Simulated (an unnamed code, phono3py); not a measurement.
# Heat carried by phonons in NaF (Villiaumite, Fm-3m)

Wanted: κ(T), lifetimes and mean free paths for NaF (Villiaumite).

Experimental results on record:
- thermal conductivity 18.4 W/m/K near room temperature (given in “Combining the AFLOW GIBBS and Elastic Libraries to efficiently and robustly screen thermo-mechanical properties of solids”, 2017, arXiv:1611.05714)
- thermal conductivity 16.5 W/m/K near room temperature (given in “Predicting the lattice thermal conductivity of solids by solving the Boltzmann transport equation: AFLOW - AAPL an automated, accurate and efficient framework”, 2017, arXiv:1611.05481)

Method: DFT PBEsol, scalar-relativistic, plane waves, PAW, in the unnamed code.

This is a report of a sequence of runs, with most program output left out.

## Step 1: Starting point

Symmetry: Fm-3m, No. 225, cubic system. The conventional cell has a = 4.640 Å, b = 4.640 Å, c = 4.640 Å, α = 90.00°, β = 90.00°, γ = 90.00°. Nearest to Na lie 6 F at 2.32 Å. F has 6 Na at 2.32 Å nearest. Farther neighbours and most contacts between anions are not listed.

## Step 2: A first coarse run

Before spending time, one coarse run tells the gap and the pressure of the starting cell.

Input file input.yaml:

```yaml
crystal:
  lattice:
    - [0.0, 2.32, 2.32]
    - [2.32, 0.0, 2.32]
    - [2.32, 2.32, 0.0]
  atoms:
    - { symbol: Na, position: [0.0, 0.0, 0.0] }
    - { symbol: F, position: [0.5, 0.5, 0.5] }
kpoints:
  mp_grid: { grid: [6, 6, 6] }
hamiltonian:
  xc: pbesol
scf:
  occupations: { method: gaussian, width: 0.1 }
output:
  forces: true
  stress: true
  eigenvalues: true
```

Launch:

```bash
dft run input.yaml --threads 16 --pin off --max-ram 30720MiB --backend cpu --events-out ev --progress --plain --runs-dir out
```

Elapsed: 0.37 s, on 16 threads of Arm Neoverse N1, shared host; peak memory 0.27 GiB.

A gap read on the k-mesh alone can miss the band edges.

Numbers from this step:

- pressure: -0.3382 GPa
- gap on the k-mesh: 6.162 eV
- volume per atom: 12.49 Å³

The start is under -0.34 GPa at this level and looks like an insulator or semiconductor on this mesh.

## Step 3: Finding the static equilibrium

Phonons are second derivatives about a minimum, so cell and atoms are relaxed first, inside the symmetry of the start.

input.yaml, the sections that differ from step 2:

```yaml
kpoints:
  mp_grid: { grid: [8, 8, 8] }
scf:
  occupations: { method: gaussian, width: 0.02 }
output:
  forces: true
  stress: true
  eigenvalues: true
  write_density: true
  write_potential: true
  elf: true
  volumetric_format: npy
relax:
  adjacent_minimum: "off"
  f_tol: 0.005
  max_steps: 80
  cell: { stress_tol: 0.05 }
# crystal, hamiltonian: as in step 2
```

Elapsed: 1.3 s, on 16 threads; peak memory 0.32 GiB.

Relaxation path:

```
step  energy less that of the first step (eV)  largest force component (eV/Å)  pressure (GPa)  volume (Å³)
   1                                   0.0000                          0.0000           -0.34        24.97
   2                                  -0.0003                          0.0000           -0.21        24.91
   3                                  -0.0007                          0.0000            0.00        24.82
  4*                                  -0.0004                          0.0000           -0.04        24.82
```

Relaxation steps marked * repeat the geometry before them on a plane-wave basis chosen anew for their cell, so energy and pressure can jump there.

Forces are held to the 48 operations that the run works with; a distortion that breaks them can't arise in this run.

```
conventional cell, symmetrised  before  after  change
                         a (Å)   4.640  4.630  -0.2 %
                         b (Å)   4.640  4.630  -0.2 %
                         c (Å)   4.640  4.630  -0.2 %
              volume (Å³/atom)   12.49  12.41  -0.6 %
```

Final coordinates:

```
Na F
1.0
     0.00000    2.31510    2.31510
     2.31510    0.00000    2.31510
     2.31510    2.31510    0.00000
Na F
1 1
Cartesian
  0.0000 0.0000 0.0000
  2.3151 2.3151 2.3151
```

This step gave:

* pressure: -0.03604 GPa
* gap on the k-mesh: 6.195 eV
* volume per atom: 12.41 Å³

Electrostatic potential energy in the ac plane of the conventional cell at fractional y = 0.000, with atoms of Na and F within 0.2 Å of it. With pseudopotentials it is smooth inside the atoms' cores, unlike the true potential.

Values in eV, 13 rows by 14 columns, each cell a mean:
```
-58 -34  -3   5   7 -11 -35 -38 -26   3   7   2 -15 -51
-18  -6   3   6   7   5  -8 -13  -1   8   7   5  -1 -13
  3   4   6   7   7   7   7   7   7   8   7   6   5   3
  7   7   7   7   6   5   4   3   4   6   7   8   7   7
-12   0   7   7   5  -1 -12 -17  -6   3   6   8   6  -7
-37 -26   3   6   3 -15 -50 -57 -33  -3   5   7 -10 -34
-41 -32   0   6   2 -21 -59 -61 -45  -5   5   7 -17 -38
-29 -15   6   7   4  -7 -33 -41 -19   0   6   7  -2 -25
  2   7   8   7   6   3  -2  -3   1   4   7   8   7   4
  6   6   7   7   7   6   6   5   6   7   7   7   7   6
 -3   1   5   7   8   8   5   3   7   7   7   6   3  -1
-39 -18   0   6   7  -1 -24 -28 -13   6   7   4  -7 -31
-61 -44  -5   5   7 -17 -38 -40 -32   0   6   2 -21 -59
```
Columns run along a (4.6 Å; values clipped at the 3rd and 97th percentile), rows up along c (4.6 Å), edges of the conventional cell, whose origin can differ from the input's. Atoms in or near the plane, at fractional coordinates: Na at (0.00, 0.00), Na at (0.50, 0.50), F at (0.50, 0.00), F at (0.00, 0.50).

ELF in the ac plane of the conventional cell at fractional y = 0.000, with atoms of Na and F within 0.2 Å of it. It is the smooth field of the valence electrons, not physical close to the nuclei.

Ten even steps from '_' (0.02) to '@' (0.80), each cell a mean:
```
++##--__**@@@@%%@@%%::..****
**==..__==%%@@@@@@##..__--++
..______..--++++==::________
++==::________..______..--==
@@@@**..__::++++==..__==%%@@
%%@@%%::__****++**--__**@@@@
**@@@@--..**++--**==__**@@%%
@@@@%%::__++******::__++@@@@
%%##++..__..::--..____--**%%
::..______........______....
--..____::**##%%##==..____::
****::__++@@@@@@@@%%::__==##
--**==__**@@%%**@@@@--..**++
```
Columns run along a (4.6 Å), rows up along c (4.6 Å), edges of the conventional cell, whose origin can differ from the input's. Atoms in or near the plane, at fractional coordinates: Na at (0.00, 0.00), Na at (0.50, 0.50), F at (0.50, 0.00), F at (0.00, 0.50).

Valence density in the ac plane of the conventional cell at fractional y = 0.000, with atoms of Na and F within 0.2 Å of it. It is the smooth field of the valence electrons, not physical close to the nuclei.

Values in e/Å³, 13 rows by 14 columns, each cell a mean:
```
13  5  0  0  0  2  7  9  4  1  0  0  2 10
 2  1  0  0  0  1  2  2  1  0  0  0  0  2
 0  0  0  0  0  0  0  0  0  0  0  0  0  0
 0  0  0  0  0  0  0  0  0  0  0  0  0  0
 2  1  0  0  0  0  2  2  1  0  0  0  1  2
 9  4  1  0  0  2 10 13  5  0  0  0  2  7
12  5  1  0  0  3 14 18  8  1  0  0  2  9
 5  2  1  0  0  1  5  7  2  0  0  0  1  4
 1  0  0  0  0  0  0  1  0  0  0  0  0  1
 0  0  0  0  0  0  0  0  0  0  0  0  0  0
 1  0  0  0  0  0  1  1  0  0  0  0  0  0
 7  2  0  0  0  1  4  5  2  1  0  0  1  5
18  8  1  0  0  2  9 12  5  1  0  0  3 14
```
Columns run along a (4.6 Å), rows up along c (4.6 Å), edges of the conventional cell, whose origin can differ from the input's. Atoms in or near the plane, at fractional coordinates: Na at (0.00, 0.00), Na at (0.50, 0.50), F at (0.50, 0.00), F at (0.00, 0.50).

## Step 4: Relaxing to small residual forces and stress

The relaxation is repeated with tighter thresholds on force and stress, since phonons are sensitive to what is left; a change of mesh or smearing in the input moves the cell too.

Input file input.yaml:

```yaml
crystal:
  lattice:
    - [0.0, 2.3151009207, 2.3151009207]
    - [2.3151009207, 0.0, 2.3151009207]
    - [2.3151009207, 2.3151009207, 0.0]
  atoms:
    - { symbol: Na, position: [0.0, 0.0, 0.0] }
    - { symbol: F, position: [0.5, 0.5, 0.5] }
kpoints:
  mp_grid: { grid: [9, 9, 9] }
hamiltonian:
  xc: pbesol
scf:
  occupations: { method: fixed }
output:
  forces: true
  stress: true
  eigenvalues: true
relax:
  adjacent_minimum: "off"
  f_tol: 0.001
  max_steps: 60
  cell: { stress_tol: 0.01 }
```

Elapsed: 1.2 s, on 16 threads; peak memory 0.32 GiB; 7.6 s of CPU time.

Little changed from the start: no atom moved by 0.005 Å and no cell edge by 0.1 %.

Numbers from this step:

```
pressure          : -0.003878 GPa
gap on the k-mesh : 6.198 eV
volume per atom   : 12.40 Å³
```

The residual pressure is -0.0039 GPa, small enough for phonons.

## Step 5: A cheap rung

A small supercell and a short cutoff cost little, and show how far such settings carry.

Input file input.yaml:

```yaml
crystal:
  lattice:
    - [0.0, 2.314569119, 2.314569119]
    - [2.314569119, 0.0, 2.314569119]
    - [2.314569119, 2.314569119, 0.0]
  atoms:
    - { symbol: Na, position: [0.0, 0.0, 0.0] }
    - { symbol: F, position: [0.5, 0.5, 0.5] }
kpoints:
  mp_grid: { grid: [6, 6, 6] }
hamiltonian:
  xc: pbesol
scf:
  occupations: { method: fixed }
output:
  eigenvalues: true
phonons:
  method: fd
  dielectric: true
  supercell: [2, 2, 2]
  temperatures: { t_max: 1000, t_step: 50 }
  qpath:
    path:
      - [[0.0, 0.0, 0.0], [0.5, 0.0, 0.5], [0.625, 0.25, 0.625]]
      - [[0.375, 0.375, 0.75], [0.0, 0.0, 0.0], [0.5, 0.5, 0.5], [0.5, 0.25, 0.75], [0.5, 0.0, 0.5]]
    npoints: 10
  third_order: { supercell: [2, 2, 2], pair_cutoff: 2.465 }
  lattice_thermal_conductivity:
    qmesh: [13, 13, 13]
    temperatures: [100.0, 150.0, 200.0, 300.0, 400.0, 500.0, 600.0, 800.0]
    isotope_mass_variance: [{ species: F, variance: 0.0 }, { species: Na, variance: 0.0 }]
```

It took 51 s on 16 threads; peak memory 1.2 GiB.

Numbers from this step:

- Γ frequencies: 0, 0, 0, 239.4, 239.4, 239.4 cm⁻¹ (negative: imaginary)
- lowest frequency on the path: 0 cm⁻¹
- zero-point energy: 0.08102 eV/cell
- point group: m-3m
- highest frequency: 400.5 cm⁻¹
- Debye temperature from the second moment: 421 K
- κ at 300 K (relaxation time): 105.7 W/m/K
- κ at 300 K (full solution): 110.6 W/m/K
- dipole term: run
- mean free path at half of κ: 1160 nm
- share of κ above the three lowest branches: 0.046
- third-order blocks: 38
- periodic aliases dropped: 0
- largest relative sum-rule correction: 0.03632
- displaced cells, third order: 28

W/m/K. Kappa, by row:

```
T (K)  RTA xx  RTA yy  RTA zz  full xx  full yy  full zz  coherence part xx  coherence part yy  coherence part zz     ending  iterations  least Ritz value
  100   444.2   444.2   444.2    461.3    461.3    461.3            0.02464            0.02464            0.02464  converged          10             0.339
  150   240.5   240.5   240.5    250.9    250.9    250.9             0.0593             0.0593             0.0593  converged          10              0.35
  200   167.3   167.3   167.3    174.9    174.9    174.9            0.09167            0.09167            0.09167  converged          10             0.353
  300   105.7   105.7   105.7    110.6    110.6    110.6             0.1456             0.1456             0.1456  converged          10             0.355
  400   77.85   77.85   77.85     81.5     81.5     81.5              0.189              0.189              0.189  converged          10             0.355
  500    61.8    61.8    61.8    64.71    64.71    64.71             0.2252             0.2252             0.2252  converged          10             0.356
  600   51.33   51.33   51.33    53.74    53.74    53.74              0.256              0.256              0.256  converged          10             0.356
  800   38.42   38.42   38.42    40.23    40.23    40.23             0.3052             0.3052             0.3052  converged          10             0.356
```

This rung gives 106 W/(m K) at 300 K by relaxation time, but with 16 atoms, 1 neighbour distance inside the cutoff and a 13×13×13 mesh it is a test, not the conductivity of the crystal.

(Continued in part 2 of 2.)

[Logs are printed without paths, hosts, clocks, repeated set-up lines and the standing remarks that a program may print on its own settings, such as how far it seeks lower states.]

[Hosts, paths, dates, database ids (printed as entryN), source tags and the programs' standing remarks are cut or masked in the printed files.]

[A step with changed settings may run another functional than the one named; its input shows which.]
